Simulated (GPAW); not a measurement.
Planning a run of GPAW 26.7.0 on AlGaN2 (P3m1). The input:

```python
import json
import numpy as np
from gpaw.mpi import world
from gpaw.response.g0w0 import G0W0

gw = G0W0('full.gpw',
    filename='gw',
    kpts=[0],
    bands=(6, 10),
    ecut=160.0,
    integrate_gamma='WS',
    ppa=True,
    ecut_extrapolation=True)
gw.calculate()
res = {mode: {k: v for k, v in r.items() if k != 'sigma_eskwn'}
       for mode, r in gw.all_results.items()}

if world.rank == 0:
    with open('result.json', 'w') as f:
        json.dump(res, f, default=lambda x: x.tolist())
```

```sh
mpirun -n 4 gpaw python run.py
```

The stored states that it reads are on a 3×3×4 mesh. The structure is trigonal, space group P3m1 (No. 156). Conventional cell: a = 3.145 Å, b = 3.145 Å, c = 5.097 Å, α = 90.00°, β = 90.00°, γ = 120.00°. Al has 4 N at 1.89 to 1.90 Å nearest. Nearest to Ga lie 4 N at 1.93 to 1.96 Å. Nearest to N lie 3 Al at 1.90 Å and 1 Ga at 1.96 Å. Nearest to N lie 1 Al at 1.89 Å and 3 Ga at 1.93 Å. Farther neighbours and most contacts between anions are not listed.

**Question.** Estimate wall time and host memory on 4 MPI ranks of Intel Xeon Platinum 8488C (Sapphire Rapids), shared host.

It took 53 s; on shared hardware allow 27 s to 1.8 min. Peak host memory was 1.4 GiB.

The screening grows as filled bands × empty bands × pairs of k points, times the square of the screening basis for the matrix.

[Paths, hosts, dates, memory and timing lines, banners, echoed tables and standing remarks are left out of the program output.]

[Logs are printed without paths, hosts, clocks, repeated set-up lines and the standing remarks that a program may print on its own settings, such as how far it seeks lower states.]

[Runs of the session that timed out or met a known fault of the program may be left out.]

[Hosts, paths, dates, database ids (printed as entryN), source tags and the programs' standing remarks are cut or masked in the printed files.]
